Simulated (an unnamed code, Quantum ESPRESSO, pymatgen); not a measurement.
## Which functional reproduces the cell of Li6TeO6?

A determination of Li6TeO6 (Zeitschrift fuer Anorganische und Allgemeine Chemie 573 133 1989; from the Crystallography Open Database) has the symmetry R-3 by its coordinates and, in the standard setting, a = 7.9199 Å, c = 6.9644 Å; the temperature isn't stated. Of 1 other database entry left by a screen for date, conditions and known doubts (one for each paper, copies merged, outliers from papers on other subjects dropped), 1 agrees within 0.3 % on the edges; its volume differs by -0.1 %. The calculations give a static lattice, without the thermal and zero-point expansion that the measured cell holds, so a cell somewhat smaller than measured can be the better one. How near does each level of theory come, and at what cost?

Program: the unnamed code. Level of theory: plane-wave DFT, scalar-relativistic, without spin-orbit coupling; levels PBEsol, LDA, r2SCAN-D4 and PBEsol-D3(BJ), program as each step says. Results are calculated unless marked as measured.

## 1. Starting point

Symmetry: R-3, No. 148, trigonal system. Conventional cell: a = 7.920 Å, b = 7.920 Å, c = 6.964 Å, α = 90.00°, β = 90.00°, γ = 120.00°. Li has 5 O at 1.95 to 2.37 Å nearest. Nearest to Te lie 6 O at 1.93 Å. Nearest to O lie 1 Te at 1.93 Å and 5 Li at 1.95 to 2.37 Å. Farther neighbours and most contacts between anions are not listed.

Coordinates:

```cif
data_structure
_symmetry_space_group_name_H-M 'P 1'
_symmetry_Int_Tables_number 1
_cell_length_a 5.1281
_cell_length_b 5.1281
_cell_length_c 5.1281
_cell_angle_alpha 101.105
_cell_angle_beta 101.105
_cell_angle_gamma 101.105
_cell_volume 126.11
loop_
_atom_site_label
_atom_site_type_symbol
_atom_site_fract_x
_atom_site_fract_y
_atom_site_fract_z
_atom_site_occupancy
Li1 Li 0.59120 0.29410 0.08760 1
Li2 Li 0.08760 0.59120 0.29410 1
Li3 Li 0.29410 0.08760 0.59120 1
Li4 Li 0.40880 0.70590 0.91240 1
Li5 Li 0.91240 0.40880 0.70590 1
Li6 Li 0.70590 0.91240 0.40880 1
Te7 Te 0.00000 0.00000 0.00000 1
O8 O 0.93660 0.22120 0.31980 1
O9 O 0.31980 0.93660 0.22120 1
O10 O 0.22120 0.31980 0.93660 1
O11 O 0.06340 0.77880 0.68020 1
O12 O 0.68020 0.06340 0.77880 1
O13 O 0.77880 0.68020 0.06340 1
```

## 2. PBEsol, the base run

PBEsol is the base level; it sets the cell against which the other runs are read. The cutoff is 420 eV.

input.yaml reads:

```yaml
crystal:
  lattice:
    - [3.95995, 2.2862781985, 2.3214666667]
    - [-3.95995, 2.2862781985, 2.3214666667]
    - [0.0, -4.572556397, 2.3214666667]
  atoms:
    - { symbol: Li, position: [0.5912, 0.2941, 0.0876] }
    - { symbol: Li, position: [0.0876, 0.5912, 0.2941] }
    - { symbol: Li, position: [0.2941, 0.0876, 0.5912] }
    - { symbol: Li, position: [0.4088, 0.7059, 0.9124] }
    - { symbol: Li, position: [0.9124, 0.4088, 0.7059] }
    - { symbol: Li, position: [0.7059, 0.9124, 0.4088] }
    - { symbol: Te, position: [0.0, 0.0, 0.0] }
    - { symbol: O, position: [0.9366, 0.2212, 0.3198] }
    - { symbol: O, position: [0.3198, 0.9366, 0.2212] }
    - { symbol: O, position: [0.2212, 0.3198, 0.9366] }
    - { symbol: O, position: [0.0634, 0.7788, 0.6802] }
    - { symbol: O, position: [0.6802, 0.0634, 0.7788] }
    - { symbol: O, position: [0.7788, 0.6802, 0.0634] }
kpoints:
  mp_grid: { grid: [6, 6, 6] }
scf:
  occupations: { method: fermi_dirac, width: 0.05 }
hamiltonian:
  xc: pbesol
  pseudopotentials: { kind: paw, paw: { folder: soft_1 }, xc_functional: pbe }
relax:
  f_tol: 0.01
  max_steps: 60
  cell: { stress_tol: 0.02 }
output:
  forces: true
  stress: true
  write_density: true
  write_potential: true
  elf: true
  volumetric_format: npy
```

Launch:

```bash
$ dft run input.yaml --threads 4 --pin off --max-ram 8192MiB --backend cpu --events-out ev --progress --plain --runs-dir out
```

Numbers of over 12 decimals in the logs are rounded to 6 here.

The program printed:

```text
Engine: dft, x86_64-unknown-linux-gnu
Pseudopotentials: kind: paw
Pseudopotential: Li, paw, valence charge 3, recommended cutoff 420 eV (normal), soft_1/Li.paw
Pseudopotential: Te, paw, valence charge 16, recommended cutoff 420 eV (normal), soft_1/Te.paw
Pseudopotential: O, paw, valence charge 6, recommended cutoff 420 eV (normal), soft_1/O.paw
Functional definition: PBEsol
  exchange = pbesol_x
  correlation = pbesol_c
Crystal: 13 atoms, lattice volume = 126.105 Å³
Basis set: ecut = 420 eV, 2485 PW (Γ), exchange–correlation on 72×72×72 points (8 copies of the dense FFT grid, shifted against one another)
Bands: 48, of which v1, the nominal top of the filled ones, is band 35 counted from 1 (34 counted from 0)
Symmetry: 6 space group operations
Space group: R-3 (ITA 148), of the structure as read, at distance tolerance 5.0e-5 Å
k-points: 40 of 216
Non-local potential: Li, projectors of the file, l = 0: 3, l = 1: 2, l = 2: 1
Non-local potential: Te, projectors of the file, l = 0: 2, l = 1: 2, l = 2: 2, l = 3: 1
Non-local potential: O, projectors of the file, l = 0: 2, l = 1: 2, l = 2: 1
PAW form: soft (Blöchl's): semilocal exchange-correlation on the pseudo side does not see the compensation charge
PAW frozen core: Te, regenerated for the run's functional, and the local potential with it (the file was generated under x = pbe(κ = 0.804, μ = 0.219515), c = pbe(β = 0.066725))
PAW frozen core: O, regenerated for the run's functional, and the local potential with it (the file was generated under x = pbe(κ = 0.804, μ = 0.219515), c = pbe(β = 0.066725))
PAW one-centre angular grid: Li, 110 points (default); XC on 64 Gauss nodes
PAW one-centre angular grid: Te, 590 points (default); XC on 64 Gauss nodes
PAW one-centre angular grid: O, 110 points (default); XC on 64 Gauss nodes
Initial density: superposition of atomic densities (chi_scale 0.1, normalization cell, long waves kept (reshape's long-wave potential 0.02 eV rms))
Initial wavefunctions: pseudopotential atomic-orbital guess
Functional: x = pbesol(κ = 0.804, μ = 0.123457), c = pbesol(β = 0.046)
SCF iter   1: F=—  HF=-11495.034549 eV  |F-HF|=—  |Δ(HF+E_count)|=         —  Δρ=7.14e-2  dr2=6.29e0  ethr=3.10e-3  ⟨swp⟩=7.0  Hψ=9355  notcnv=0  defer=69
preconditioner: auto → Resta (q_TF=auto, 2.473 Å⁻¹)  ε∞=3.2  [insulator: Δε(μ)=3.933 eV  Ē_g=15.605 eV  σ=0.050 eV  W_gap=1.00  n_scr=24 (ndim 8)  ℏωp=22.9 eV  f_vac=0.000  D(μ)=0.00/eV (n_scr^D=0)  ε∞_Penn≈3.2]
SCF iter   2: F=—  HF=-11493.862050 eV  |F-HF|=—  |Δ(HF+E_count)|=    1.17e0  Δρ=3.76e-2  dr2=1.83e0  ethr=3.10e-3  ⟨swp⟩=2.2  Hψ=3117  notcnv=0  defer=287
SCF iter   3: F=—  HF=-11493.485398 eV  |F-HF|=—  |Δ(HF+E_count)|=   3.77e-1  Δρ=4.73e-3  dr2=6.54e-2  ethr=2.61e-3  ⟨swp⟩=2.6  Hψ=2570  notcnv=0  defer=287
SCF iter   4: F=—  HF=-11493.493483 eV  |F-HF|=—  |Δ(HF+E_count)|=   8.08e-3  Δρ=1.76e-3  dr2=6.56e-3  ethr=9.34e-5  ⟨swp⟩=3.2  Hψ=3301  notcnv=0  defer=278
SCF iter   5: F=—  HF=-11493.497529 eV  |F-HF|=—  |Δ(HF+E_count)|=   4.05e-3  Δρ=5.11e-4  dr2=3.98e-4  ethr=9.36e-6  ⟨swp⟩=2.0  Hψ=2535  notcnv=0  defer=278
SCF iter   6: F=—  HF=-11493.498179 eV  |F-HF|=—  |Δ(HF+E_count)|=   6.51e-4  Δρ=9.92e-5  dr2=1.53e-5  ethr=5.69e-7  ⟨swp⟩=2.0  Hψ=2541  notcnv=0  defer=278
SCF iter   7: F=—  HF=-11493.498245 eV  |F-HF|=—  |Δ(HF+E_count)|=   6.59e-5  Δρ=2.11e-5  dr2=4.71e-7  ethr=2.18e-8  ⟨swp⟩=2.2  Hψ=2757  notcnv=0  defer=278
SCF iter   8: F=-11493.498247 eV  HF=-11493.498247 eV  |F-HF|=7.83e-8  |Δ(HF+E_count)|=   1.75e-6  Δρ=4.15e-6  dr2=2.16e-8  ethr=1.43e-10  ⟨swp⟩=9.0  Hψ=11862  notcnv=0
SCF 1 converged in 8 iterations: F = -11493.498247 eV  dr2 = 2.16e-8
  greatest PAW one-centre occupation: 1.000 electrons in one spin orbital (limit 2), on the Li atom at site 5 (counted from 0), in its partial waves of l = 0
relax step   1: F+E_penalty+E_count = -11493.49824704 eV  Δ(F+E_penalty+E_count) = +0.000e0 eV  max|allowed force component| = 3.711e-1 eV/Å  Δτ_max = 0.0000 Å  P = +0.901 GPa  Ω = 126.105 Å³  (8 SCF iters, dr2 threshold 1.00e-7 eV, accepted)
[... from here on, the SCF cycles and remarks between the steps are left out ...]
relax step   2: F+E_penalty+E_count = -11493.52040202 eV  Δ(F+E_penalty+E_count) = -2.215e-2 eV  max|allowed force component| = 1.021e-1 eV/Å  Δτ_max = 0.0132 Å  P = -0.031 GPa  Ω = 125.894 Å³  energy of the carried Pulay correction = +5.311e-4 eV  (5 SCF iters, dr2 threshold 1.30e-6 eV, accepted)
relax step   3: F+E_penalty+E_count = -11493.52435162 eV  Δ(F+E_penalty+E_count) = -3.950e-3 eV  max|allowed force component| = 1.294e-2 eV/Å  Δτ_max = 0.0066 Å  P = -0.097 GPa  Ω = 125.396 Å³  energy of the carried Pulay correction = +1.787e-3 eV  (5 SCF iters, dr2 threshold 6.52e-7 eV, accepted)
relax step   4: F+E_penalty+E_count = -11493.52523714 eV  Δ(F+E_penalty+E_count) = -8.855e-4 eV  max|allowed force component| = 6.289e-3 eV/Å  Δτ_max = 0.0030 Å  P = -0.026 GPa  Ω = 125.192 Å³  energy of the carried Pulay correction = +2.302e-3 eV  (6 SCF iters, dr2 threshold 2.96e-8 eV, accepted)
relax step   5: F+E_penalty+E_count = -11493.52523541 eV  Δ(F+E_penalty+E_count) = +1.734e-6 eV  max|allowed force component| = 8.137e-3 eV/Å  Δτ_max = 0.0036 Å  P = -0.027 GPa  Ω = 125.224 Å³  energy of the carried Pulay correction = +2.221e-3 eV  (6 SCF iters, dr2 threshold 5.25e-9 eV, accepted)
relax step   6: F+E_penalty+E_count = -11493.52528681 eV  Δ(F+E_penalty+E_count) = -5.141e-5 eV  max|allowed force component| = 3.518e-3 eV/Å  Δτ_max = 0.0053 Å  P = -0.007 GPa  Ω = 125.242 Å³  energy of the carried Pulay correction = +2.177e-3 eV  (6 SCF iters, dr2 threshold 7.14e-9 eV, accepted)
relax step   7: F+E_penalty+E_count = -11493.52312875 eV  Δ(F+E_penalty+E_count) = +2.158e-3 eV  max|allowed force component| = 3.423e-3 eV/Å  Δτ_max = 0.0000 Å  P = -0.038 GPa  Ω = 125.242 Å³  stress off target by 4.18e-2 GPa  SCF on the basis re-selected at this cell (its energy is not comparable with the rows above)  (5 SCF iters)
relax step   8: F+E_penalty+E_count = -11493.52331517 eV  Δ(F+E_penalty+E_count) = -1.864e-4 eV  max|allowed force component| = 1.038e-3 eV/Å  Δτ_max = 0.0008 Å  P = +0.016 GPa  Ω = 125.174 Å³  energy of the carried Pulay correction = +1.693e-4 eV  (5 SCF iters, dr2 threshold 4.38e-9 eV, accepted)
relax step   9: F+E_penalty+E_count = -11493.52324870 eV  Δ(F+E_penalty+E_count) = +6.647e-5 eV  max|allowed force component| = 3.282e-4 eV/Å  Δτ_max = 0.0003 Å  P = -0.002 GPa  Ω = 125.201 Å³  energy of the carried Pulay correction = +1.018e-4 eV  (5 SCF iters, dr2 threshold 1.26e-9 eV, accepted)
relax step  10: F+E_penalty+E_count = -11493.52313384 eV  Δ(F+E_penalty+E_count) = +1.149e-4 eV  max|allowed force component| = 3.274e-4 eV/Å  Δτ_max = 0.0000 Å  P = -0.003 GPa  Ω = 125.201 Å³  stress off target by 6.19e-3 GPa  SCF on the basis re-selected at this cell (its energy is not comparable with the rows above)  (5 SCF iters)
basis re-selected at this cell: Δ(F+E_penalty+E_count) = +1.149e-4 eV, ΔP = -0.001 GPa vs the last step (what re-selecting the basis moved, of the pressure what is left beyond the Pulay correction that the steps carried, after the strain that the cell walked since its last selection, with what the two solves' SCF thresholds leave and, on support functions, any second-order correction that the steps lacked; it is no m [...]
SCF converged after 5 iterations
Free energy (F): -11493.523134 eV
Harris-Foulkes:  -11493.523134 eV  (|F-HF|=1.82e-12)
Internal energy: -11493.523134 eV  (E = F + TS)
E sigma→0 (E₀):  -11493.523134 eV
Fermi energy:    6.350846 eV
--- Per-component energies (eV) ---
  E_band       = -833.418680
  E_kinetic    = 1297.454873
  E_local      = -5271.656298  (includes V_loc(G=0)·N_el)
  E_nonlocal   = 268.844484
  E_hartree    = 2178.531464
  E_xc         = -605.652411
  E_vxc        = -724.759675  (∫ρ·V_xc dr)
  E_paw        = -5675.463921  (= ΣΔE_a)
  E_vpaw       = -760.371370  (= ΣTr[D̂ρ^β])
  E_aug_tail   = 0.006313  (compensation charges beyond the density's cutoff)
  E_ewald      = -3686.174177
  E_core_change = 0.586539  (= ΣΔE_core)
  E_smearing   = -0.000000  (= −TS)
  E_closure    = 0.000000  (closes the sum)
  Σ components = -11493.523134   (vs F -11493.523134, Δ=0.00e0)
--- Forces (eV/Å), atoms counted from 1 ---
  atom   1  Li     0.00031705     0.00010566    -0.00025908
  atom   2  Li    -0.00025003     0.00022174    -0.00025908
  atom   3  Li    -0.00006702    -0.00032740    -0.00025908
  atom   4  Li    -0.00031705    -0.00010566     0.00025908
  atom   5  Li     0.00025003    -0.00022174     0.00025908
  atom   6  Li     0.00006702     0.00032740     0.00025908
  atom   7  Te    -0.00000000     0.00000000     0.00000000
  atom   8  O     -0.00023296     0.00002012     0.00012343
  atom   9  O      0.00009906    -0.00021181     0.00012343
  atom  10  O      0.00013390     0.00019169     0.00012343
  atom  11  O      0.00023296    -0.00002012    -0.00012343
  atom  12  O     -0.00009906     0.00021181    -0.00012343
  atom  13  O     -0.00013390    -0.00019169    -0.00012343
  max |Σ_I F_I| component: 3.52e-18 eV/Å
--- Stress (GPa, compression-positive) ---
       -0.000950      -0.000012      -0.000000
        0.000012      -0.000950       0.000000
       -0.000000       0.000000      -0.006191
  P = ⅓ Tr σ = -0.0027 GPa (-0.027 kbar)
--- Band table (eV; the first three rows and the last of 40) ---
  k-point 0: bands = [... 31 lower, 4.0536, 4.1319, 4.1319, 4.4174, 7.8378, 10.8146, 12.9684, 12.9684, ... 9 higher]
  k-point 1: bands = [... 31 lower, 3.9965, 4.1560, 4.2491, 4.4315, 8.1085, 10.6806, 12.6341, 13.0169, ... 9 higher]
  k-point 2: bands = [... 31 lower, 3.9263, 4.1412, 4.3914, 4.5145, 8.6629, 10.3082, 12.1792, 13.2369, ... 9 higher]
  k-point 39: bands = [... 31 lower, 3.8645, 3.8645, 4.5268, 4.5268, 8.9769, 10.0161, 12.8824, 13.5498, ... 9 higher]
--- Relaxed structure (8 steps of the walk, 8 accepted, 2 SCFs on fresh bases) ---
  F+E_penalty+E_count = -11493.52313384 eV   max|allowed force component| = 3.274e-4 eV/Å   (the final SCF, on the basis selected at the relaxed cell)
  cell:  # Å, volume = 125.2012 Å³
    - [3.947782, 2.279253, 2.319057]
    - [-3.947782, 2.279253, 2.319057]
    - [-1.4121667121302476e-18, -4.558506, 2.319057]
  atoms:
    - { symbol: Li, position: [0.592673, 0.295304, 0.088407] }
    - { symbol: Li, position: [0.088407, 0.592673, 0.295304] }
    - { symbol: Li, position: [0.295304, 0.088407, 0.592673] }
    - { symbol: Li, position: [0.407327, 0.704696, 0.911593] }
    - { symbol: Li, position: [0.911593, 0.407327, 0.704696] }
    - { symbol: Li, position: [0.704696, 0.911593, 0.407327] }
    - { symbol: Te, position: [0, 0, 0] }
    - { symbol: O, position: [0.935476, 0.222944, 0.323120] }
    - { symbol: O, position: [0.323120, 0.935476, 0.222944] }
    - { symbol: O, position: [0.222944, 0.323120, 0.935476] }
    - { symbol: O, position: [0.064524, 0.777056, 0.676880] }
    - { symbol: O, position: [0.676880, 0.064524, 0.777056] }
    - { symbol: O, position: [0.777056, 0.676880, 0.064524] }
```

Run time: 16 s. Hardware: 4 threads of Intel Xeon 6975P-C (Granite Rapids), shared host; peak memory 0.71 GiB.

The PAW files were generated with PBE; the program regenerates their frozen core and local potential for this functional.

Step by step:

| step | energy less that of the first step (eV) | largest force component (eV/Å) | pressure (GPa) | volume (Å³) |
| --- | --- | --- | --- | --- |
| 1 | 0.0000 | 0.3711 | 0.90 | 126.11 |
| 2 | -0.0222 | 0.1021 | -0.03 | 125.89 |
| 3 | -0.0261 | 0.0129 | -0.10 | 125.40 |
| 4 | -0.0270 | 0.0063 | -0.03 | 125.19 |
| 5 | -0.0270 | 0.0081 | -0.03 | 125.22 |
| 6 | -0.0270 | 0.0035 | -0.01 | 125.24 |
| 7* | -0.0249 | 0.0034 | -0.04 | 125.24 |
| 8 | -0.0251 | 0.0010 | 0.02 | 125.17 |
| 9 | -0.0250 | 0.0003 | 0.00 | 125.20 |
| 10* | -0.0249 | 0.0003 | 0.00 | 125.20 |

Relaxation steps marked * repeat the geometry before them on a plane-wave basis chosen anew for their cell, so energy and pressure can jump there.

Forces are held to the 6 operations that the run works with; a distortion that breaks them can't arise in this run.

| conventional cell, symmetrised | before | after | change |
| --- | --- | --- | --- |
| a (Å) | 7.920 | 7.896 | -0.3 % |
| b (Å) | 7.920 | 7.896 | -0.3 % |
| c (Å) | 6.964 | 6.957 | -0.1 % |
| volume (Å³/atom) | 9.70 | 9.63 | -0.7 % |

The atoms that moved most (Å, as changes of fractional coordinates times the final cell):

| atom | dx | dy | dz | length |
| --- | --- | --- | --- | --- |
| O9 | 0.018 | -0.003 | 0.009 | 0.020 |
| O12 | -0.018 | 0.003 | -0.009 | 0.020 |
| O8 | -0.011 | -0.014 | 0.009 | 0.020 |
| O11 | 0.011 | 0.014 | -0.009 | 0.020 |
| O13 | 0.006 | -0.017 | -0.009 | 0.020 |
| O10 | -0.006 | 0.017 | 0.009 | 0.020 |
| Li3 | 0.002 | -0.002 | 0.008 | 0.009 |
| Li2 | -0.003 | 0.000 | 0.008 | 0.009 |

The relaxed structure:

```xyz
13
Lattice="3.9478 2.2793 2.3191 -3.9478 2.2793 2.3191 0.0000 -4.5585 2.3191" Properties=species:S:1:pos:R:3 pbc="T T T"
Li    1.1740    1.6209    2.2643
Li   -1.9907    0.2062    2.2643
Li    0.8168   -1.8271    2.2643
Li   -1.1740   -1.6209    4.6929
Li    1.9907   -0.2062    4.6929
Li   -0.8168    1.8271    4.6929
Te    0.0000    0.0000    0.0000
O     2.8129    1.1674    3.4358
O    -2.4174    1.8524    3.4358
O    -0.3955   -3.0198    3.4358
O    -2.8129   -1.1674    3.5214
O     2.4174   -1.8524    3.5214
O     0.3955    3.0198    3.5214
```

Conventional cell: a = 7.8956 Å (-0.31 %), c = 6.9572 Å (-0.10 %); volume 9.631 Å³ an atom.

PBEsol: volume error -0.7 %.

Valence density in the ab plane of the conventional cell at fractional z = 0.000, with atoms of Li and Te within 0.2 Å of it. It is the smooth field of the valence electrons, not physical close to the nuclei.

Ten steps, logarithmic in the rise over the least value, from '_' (0 e/Å³) to '@' (17 e/Å³), each cell a mean:
```
@@**--::....____________..==++......::==##@@
**--::....________..__..++%%**::....::==**##
::::....________..____::**##==......::--====
......________________..==--........::::::::
....::::______________________..............
..==****..______________________............
::##%%++______________________..::..__....__
--****::____________________::****::________
..::..______________....__..**%%**..________
__________________________::****--__________
____..____________________..::..________..__
____________--++--____________________..____
__________--####==____..____________________
__________++##**::____..______________::==--
__________--==::____________________..**##++
__......__..________________________==####--
..............______________________--++--..
..::::........____....________________......
::--::::::......==**==________________......
++++==::::....--####==____..________....::--
%%%%++::......==##**..____________....::--**
@@%%++::....__::--..____________....::--**@@
```
Columns run along a (7.9 Å), rows up along b (7.9 Å), edges of the conventional cell, whose origin can differ from the input's. Atoms in or near the plane, at fractional coordinates: Li at (0.60, 0.90), Li at (0.10, 0.70), Li at (0.30, 0.40), Li at (0.40, 0.10), Li at (0.90, 0.30), Li at (0.70, 0.60), Te at (0.00, 0.00).

Electrostatic potential energy in the ab plane of the conventional cell at fractional z = 0.000, with atoms of Li and Te within 0.2 Å of it. With pseudopotentials it is smooth inside the atoms' cores, unlike the true potential.

Ten even steps from '0' (-30 eV) to '9' (10 eV), each cell a mean:
```
8238999899997336897139
1279999999972016986113
4799999999951048987311
8998999999864589998767
9865799999988899999889
8412699999999999989999
6102799999999997678999
5126999999999962258998
7679999999999720169999
9999999999999621589999
9999998888999756899999
9999985358999989999999
8999851048999999999988
7999830169999999999644
8999744699999999996203
8999888999999999984005
9999999999999999984358
8888999986689999987789
6457899842379999999998
0005898500489999999973
6504898302799999999722
9606898657999878998418
```
Columns run along a (7.9 Å; values clipped at the 3rd and 97th percentile), rows up along b (7.9 Å), edges of the conventional cell, whose origin can differ from the input's. Atoms in or near the plane, at fractional coordinates: Li at (0.60, 0.90), Li at (0.10, 0.70), Li at (0.30, 0.40), Li at (0.40, 0.10), Li at (0.90, 0.30), Li at (0.70, 0.60), Te at (0.00, 0.00).

## 3. PBEsol, fixed cell

Holding the measured cell shows how hard the functional pushes on it, and relaxing the atoms shows whether the given positions are at rest.

input.yaml: that of step 2 with these lines changed.

```diff
@@ -29,3 +29,2 @@
   max_steps: 60
-  cell: { stress_tol: 0.02 }
 output:
@@ -33,5 +32 @@
   stress: true
-  write_density: true
-  write_potential: true
-  elf: true
-  volumetric_format: npy
```

The program printed:

```text
[...]
- { symbol: Li, position: [0.705935, 0.912014, 0.407947] }
    - { symbol: Te, position: [0, 0, 0] }
    - { symbol: O, position: [0.935826, 0.222768, 0.322694] }
    - { symbol: O, position: [0.322694, 0.935826, 0.222768] }
    - { symbol: O, position: [0.222768, 0.322694, 0.935826] }
    - { symbol: O, position: [0.064174, 0.777232, 0.677306] }
    - { symbol: O, position: [0.677306, 0.064174, 0.777232] }
    - { symbol: O, position: [0.777232, 0.677306, 0.064174] }
[key lines of the parts left out:]
SCF converged after 4 iterations
Free energy (F): -11493.521318 eV
Fermi energy:    6.269826 eV
P = ⅓ Tr σ = -0.5683 GPa (-5.683 kbar)
```

Run time: 5.3 s. Hardware: 4 threads; peak memory 0.69 GiB; 19 s of CPU time.

Fixed cell: the pressure is -0.6 GPa, so this level wants a smaller cell; atoms move by 0.017 Å at most.

(Part 1 of 2 ends here.)

[Logs are printed without paths, hosts, clocks, repeated set-up lines and the standing remarks that a program may print on its own settings, such as how far it seeks lower states.]

[Hosts, paths, dates, database ids (printed as entryN), source tags and the programs' standing remarks are cut or masked in the printed files.]

[Quantum ESPRESSO's closing line is left out.]

[This study's Quantum ESPRESSO runs used version 7.5.]
